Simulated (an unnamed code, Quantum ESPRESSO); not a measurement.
# The work function of Cu(100), 5 layers, one monolayer of P on bridge sites, level by level, part 5 of 7

How much energy does it take to lift an electron out of Cu(100), 5 layers, one monolayer of P on bridge sites, and how far do the settings matter?

Quantum ESPRESSO 7.5; plane-wave DFT, PBE, GBRV ultrasoft pseudopotentials; geometry and cross-check by the unnamed code with PAW datasets.

So far. Step 8 (Ground state: open boundaries by the effective …): The upper level is 4.747 eV against 4.763 eV from the periodic run. Step 9 (Self-consistent run: PW91, GBRV ultrasoft): The upper face goes from 4.747 eV (PBE, GBRV) to 4.784 eV, a change of +0.037 eV.

### 10. Ground state: rev-vdW-DF2, GBRV ultrasoft

Level of this step: plane-wave DFT, rev-vdW-DF2, GBRV ultrasoft pseudopotentials made under PBE (Quantum ESPRESSO 7.5). input_dft overrides the functional of the files.

gbrv-vdw-df2-b86r.in reads:

```
&control
  prefix = 'gbrv-vdw-df2-b86r'
  outdir = './out'
  pseudo_dir = './pseudo'
  calculation = 'scf'
  tprnfor = .true.
/
&system
  ibrav = 0
  nat = 6
  ntyp = 2
  ecutwfc = 40
  ecutrho = 200
  input_dft = 'vdw-df2-b86r'
  occupations = 'smearing'
  smearing = 'mv'
  degauss = 0.02
  assume_isolated = 'esm'
  esm_bc = 'bc1'
/
&electrons
  conv_thr = 1e-07
  mixing_beta = 0.4
  electron_maxstep = 120
  mixing_mode = 'local-TF'
/
ATOMIC_SPECIES
  Cu  63.5460  cu_pbe_v1.2.uspp.F.UPF
  P   30.9738  p_pbe_v1.5.uspp.F.UPF
CELL_PARAMETERS angstrom
  2.55265548010000 0.00000000000000 0.00000000000000
  0.00000000000000 2.55265548010000 0.00000000000000
  0.00000000000000 0.00000000000000 26.22000000000000
ATOMIC_POSITIONS crystal
  Cu  0.000000000000 0.000000000000 -0.177398544152
  Cu  0.500000000000 0.500000000000 -0.108557964452
  Cu  0.000000000000 0.000000000000 -0.039717384752
  Cu  0.500000000000 0.500000000000 0.030043353638
  Cu  0.000000000000 0.000000000000 0.100650373763
  P   0.500000000000 0.000000000000 0.177398544152
K_POINTS automatic
  10 10 1 0 0 0
```

The run is started by

```sh
$ OMP_NUM_THREADS=1 mpirun -n 4 pw.x -nk 4 -in gbrv-vdw-df2-b86r.in > gbrv-vdw-df2-b86r.out
```

Output:

```text
[banner, memory and clock lines left out]
Program PWSCF v.7.5 starts
[citation notice left out]

[...]
Message from routine setup:
[...]
bravais-lattice index     =            0
     lattice parameter (alat)  =       4.8238  a.u.
     unit-cell volume          =    1152.9586 (a.u.)^3
     number of atoms/cell      =            6
     number of atomic types    =            2
     number of electrons       =       100.00
     number of Kohn-Sham states=           60
     kinetic-energy cutoff     =      40.0000  Ry
     charge density cutoff     =     200.0000  Ry
     scf convergence threshold =      1.0E-07
     mixing beta               =       0.4000
     number of iterations used =            8  local-TF  mixing
     Exchange-correlation= VDW-DF2-B86R
                           (   1   4  26   0   2   0   0)

     Effective Screening Medium Method
     Boundary Conditions: Vacuum-Slab-Vacuum
     total charge in unit cell        =   0.0000
     grid points for fit at edges     =        4

[...]
PseudoPot. # 1 for Cu read from file:
     ./pseudo/cu_pbe_v1.2.uspp.F.UPF
     Pseudo is Ultrasoft + core correction, Zval = 19.0
     Generated by new atomic code, or converted to UPF format
     Using radial grid of  867 points,  6 beta functions with:
                l(1) =   0
                l(2) =   0
                l(3) =   1
                l(4) =   1
                l(5) =   2
                l(6) =   2
     Q(r) pseudized with  8 coefficients,  rinner =    1.150   1.150   1.150
                                                       1.150   1.150

     PseudoPot. # 2 for P  read from file:
     ./pseudo/p_pbe_v1.5.uspp.F.UPF
     Pseudo is Ultrasoft + core correction, Zval =  5.0
     Generated by new atomic code, or converted to UPF format
     Using radial grid of  903 points,  6 beta functions with:
                l(1) =   0
                l(2) =   0
                l(3) =   1
                l(4) =   1
                l(5) =   2
                l(6) =   2
     Q(r) pseudized with  8 coefficients,  rinner =    1.300   1.300   1.300
                                                       1.300   1.300

     atomic species   valence    mass     pseudopotential
     Cu               19.00    63.54600     Cu( 1.00)
     P                 5.00    30.97380     P ( 1.00)

      4 Sym. Ops. (no inversion) found

[...]
number of k points=    36  Marzari-Vanderbilt smearing, width (Ry)=  0.0200
[...]
Dense  grid:    55099 G-vectors     FFT dimensions: (  24,  24, 225)

     Smooth grid:    39483 G-vectors     FFT dimensions: (  20,  20, 200)

     Initial potential from superposition of free atoms

     starting charge      94.9998, renormalised to     100.0000

     negative rho (up, down):  1.440E-04 0.000E+00

     %%%%%%%%%%%%%%%%%%%%%%%%%%%%%%%%%%%%%%%%%%%%%%%%%%%%%%%%%%%%%%%%%%%%%%%%
     %                                                                      %
     % You are using vdW-DF, which was implemented by the Thonhauser group. %
     % possible and the two reviews that describe the various versions:     %
     %                                                                      %
     %                                                                      %
     % If you are calculating stress with vdW-DF, please also cite:         %
     %                                                                      %
     %                                                                      %
     %%%%%%%%%%%%%%%%%%%%%%%%%%%%%%%%%%%%%%%%%%%%%%%%%%%%%%%%%%%%%%%%%%%%%%%%

     %%%%%%%%%%%%%%%%%%%%%%%%%%%%%%%%%%%%%%%%%%%%%%%%%%%%%%%%%%%%%%%%%%%%%%%%
     %                                                                      %
     %  vdW-DF NEWS:                                                        %
     %                                                                      %
     %  * vdW-DF3 is now available. DOI: 10.1021/acs.jctc.0c00471           %
     %    use with input_dft = 'vdW-DF3-opt1' or 'vdW-DF3-opt2'             %
     %                                                                      %
     %  * Unscreened and range-separated hybrid vdW-DF-cx functionals       %
     %    DOI: 10.1063/1.4986522 and 10.1088/1361-648X/ac2ad2               %
     %    use with input_dft = 'vdW-DF-cx0'    and 'vdW-DF-ahcx'            %
     %  * Unscreened and range-separated hybrid vdW-DF2-b86r functionals    %
     %    DOI: 10.1063/1.4986522 and DOI: 10.1103/PhysRevX.12.041003        %
     %    use with input_dft = 'vdW-DF2-br0' and 'vdW-DF2-ahbr'             %
     %                                                                      %
     %%%%%%%%%%%%%%%%%%%%%%%%%%%%%%%%%%%%%%%%%%%%%%%%%%%%%%%%%%%%%%%%%%%%%%%%

     Starting wfcs are   69 randomized atomic wfcs

     Self-consistent Calculation

     iteration #  1     ecut=    40.00 Ry     beta= 0.40
     Davidson diagonalization with overlap
     c_bands:  4 eigenvalues not converged
     c_bands:  3 eigenvalues not converged
     c_bands:  1 eigenvalues not converged
     c_bands:  3 eigenvalues not converged
     ethr =  1.00E-02,  avg # of iterations = 24.5

     negative rho (up, down):  2.001E-01 0.000E+00

     total energy              =   -1968.21451662 Ry
     estimated scf accuracy    <    1374.09968500 Ry

     iteration #  2     ecut=    40.00 Ry     beta= 0.40
[...]
c_bands:  4 eigenvalues not converged
     c_bands:  1 eigenvalues not converged
     c_bands:  4 eigenvalues not converged
     c_bands:  2 eigenvalues not converged
[...]
negative rho (up, down):  1.809E-01 0.000E+00

[...]
total energy              =   -1962.90357952 Ry
     estimated scf accuracy    <    1328.74985753 Ry

     iteration #  3     ecut=    40.00 Ry     beta= 0.40
[...]
c_bands:  2 eigenvalues not converged
[...]
negative rho (up, down):  1.770E-01 0.000E+00

[...]
total energy              =   -2040.07827598 Ry
     estimated scf accuracy    <     271.32242784 Ry

     iteration #  4     ecut=    40.00 Ry     beta= 0.40
[...]
negative rho (up, down):  2.263E-01 0.000E+00

[...]
total energy              =   -2035.73099954 Ry
     estimated scf accuracy    <     225.08753309 Ry

     iteration #  5     ecut=    40.00 Ry     beta= 0.40
[...]
negative rho (up, down):  3.349E-01 0.000E+00

[...]
total energy              =   -2033.55341527 Ry
     estimated scf accuracy    <     197.60017000 Ry

     iteration #  6     ecut=    40.00 Ry     beta= 0.40
[...]
negative rho (up, down):  2.245E-01 0.000E+00

[...]
total energy              =   -2034.24813829 Ry
     estimated scf accuracy    <      90.34269094 Ry

[...]
iteration # 52     ecut=    40.00 Ry     beta= 0.40
[...]
c_bands:  3 eigenvalues not converged
     c_bands:  2 eigenvalues not converged
     c_bands:  5 eigenvalues not converged
     c_bands:  1 eigenvalues not converged
     c_bands:  3 eigenvalues not converged
[...]
negative rho (up, down):  6.097E-05 0.000E+00

[...]
total energy              =   -2033.48488081 Ry
     estimated scf accuracy    <       0.00000067 Ry

     iteration # 53     ecut=    40.00 Ry     beta= 0.40
[...]
negative rho (up, down):  1.064E-04 0.000E+00

[...]
total energy              =   -2033.48451307 Ry
     estimated scf accuracy    <       0.00000105 Ry

     iteration # 54     ecut=    40.00 Ry     beta= 0.40
[...]
c_bands:  1 eigenvalues not converged
     c_bands:  1 eigenvalues not converged
[...]
negative rho (up, down):  1.135E-04 0.000E+00

[...]
total energy              =   -2033.48454191 Ry
     estimated scf accuracy    <       0.00000063 Ry

     iteration # 55     ecut=    40.00 Ry     beta= 0.40
[...]
negative rho (up, down):  1.255E-04 0.000E+00

[...]
End of self-consistent calculation

          k = 0.0000 0.0000 0.0000 (  4879 PWs)   bands (ev):

  -117.6874-117.3620-117.3291-117.3186-116.9034 -75.1727 -75.0921 -75.0013
   -74.8005 -74.7651 -74.7568 -74.7566 -74.7227 -74.7177 -74.7170 -74.7022
   -74.6987 -74.3177 -74.3171 -74.3056 -18.9104 -13.8658 -12.8191 -11.4406
   -10.2047  -9.6984  -9.2747  -9.1095  -8.9174  -8.6105  -8.2071  -7.9411
    -7.9150  -7.8416  -7.6723  -7.6265  -7.4580  -7.3135  -7.2192  -7.1886
    -7.1187  -7.1015  -6.9704  -6.7754  -6.7180  -6.7054  -6.5791  -6.3686
    -6.3669  -6.3353  -6.2679  -4.2461  -1.6759  -0.6888   0.0255   0.3440
     0.3934   0.5152   1.7764   2.5853

          k = 0.0000 0.1000 0.0000 (  4869 PWs)   bands (ev):

  -117.6869-117.3615-117.3284-117.3183-116.9029 -75.1721 -75.0917 -75.0069
   -74.7991 -74.7685 -74.7595 -74.7561 -74.7300 -74.7170 -74.7151 -74.7072
   -74.6988 -74.3226 -74.3173 -74.3052 -18.7076 -13.6264 -12.5939 -11.2403
   -10.0452  -9.5673  -9.2003  -9.0278  -8.8468  -8.5777  -8.1920  -7.9501
    -7.8911  -7.8384  -7.7182  -7.6691  -7.6583  -7.3079  -7.2924  -7.1584
    -7.1573  -7.0687  -6.9627  -6.9140  -6.8939  -6.6739  -6.6129  -6.5957
    -6.4144  -6.3308  -5.6901  -3.7770  -1.8834  -1.3157  -0.4592   0.2760
     0.4937   0.7364   2.0168   2.7727

[...]
the Fermi energy is    -4.8652 ev

!    total energy              =   -2033.48449810 Ry
     estimated scf accuracy    <          1.0E-08 Ry
     smearing contrib. (-TS)   =      -0.00061831 Ry
     internal energy E=F+TS    =   -2033.48387979 Ry

     The total energy is F=E-TS. E is the sum of the following terms:
     one-electron contribution =   31714.54467742 Ry
     hartree contribution      =  -15874.33148039 Ry
     xc contribution           =    -198.55753191 Ry
     ewald contribution        =  -17675.13954491 Ry

     convergence has been achieved in  55 iterations

     negative rho (up, down):  1.255E-04 0.000E+00

     Forces acting on atoms (cartesian axes, Ry/au):

     atom    1 type  1   force =     0.00000000    0.00000000    0.01002057
     atom    2 type  1   force =     0.00000000    0.00000000   -0.00761632
     atom    3 type  1   force =     0.00000000    0.00000000    0.00412366
     atom    4 type  1   force =     0.00000000    0.00000000   -0.00136233
     atom    5 type  1   force =     0.00000000    0.00000000   -0.00513118
     atom    6 type  2   force =     0.00000000    0.00000000   -0.00229684

     Total force =     0.014453     Total SCF correction =     0.001359

[...]
```

This step gave:

- free energy: -27666.9661 eV
- Fermi energy: -4.865 eV
- vacuum line at the lower end of the cell, over the Fermi level: 4.803 eV
- vacuum line at the upper end of the cell, over the Fermi level: 4.928 eV

The potential energy, planar mean oscillates, so the rows of the table below give means over windows of 1.86 Å about each position, cut where the curve ends. Its maxima inside the range that stand out by 2 % of the span (Å: eV): -3.7: -1.46, -2.0: -1.55, -0.1: -1.26, 1.8: -1.19, 3.6: -0.861. Its minima: -4.7: -20.4, -2.8: -20.4, -1.1: -20.5, 0.8: -20.4, 2.7: -20.6, 4.7: -20.3.

Electrostatic potential energy of an electron; zero at the Fermi level. Potential energy, planar mean against z; means over each step:

z (Å), potential energy, planar mean (eV) and a bar from the least value:
```
   -12.12        4.8 ##############################
   -10.26        4.8 ##############################
    -8.40        4.8 ##############################
    -6.54        4.1 ############################
    -4.68       -9.1 ###
    -2.82       -9.8 ##
    -0.96       -9.6 ##
     0.90       -9.6 ##
     2.76       -9.7 ##
     4.62      -10.6 
     6.48        4.0 ############################
     8.34        4.9 ##############################
    10.20        4.9 ##############################
    12.06        4.9 ##############################
```

The upper face goes from 4.747 eV (PBE, GBRV) to 4.928 eV, a change of +0.181 eV.

(Part 5 of 7 ends here.)

[Logs are printed without paths, hosts, clocks, repeated set-up lines and the standing remarks that a program may print on its own settings, such as how far it seeks lower states.]

[Hosts, paths, dates, database ids (printed as entryN), source tags and the programs' standing remarks are cut or masked in the printed files.]

[Maps of the electrostatic potential energy from the unnamed code leave out the sawtooth potential of an applied field or a dipole correction, so their vacuum need not be flat; planar profiles and work functions include it.]
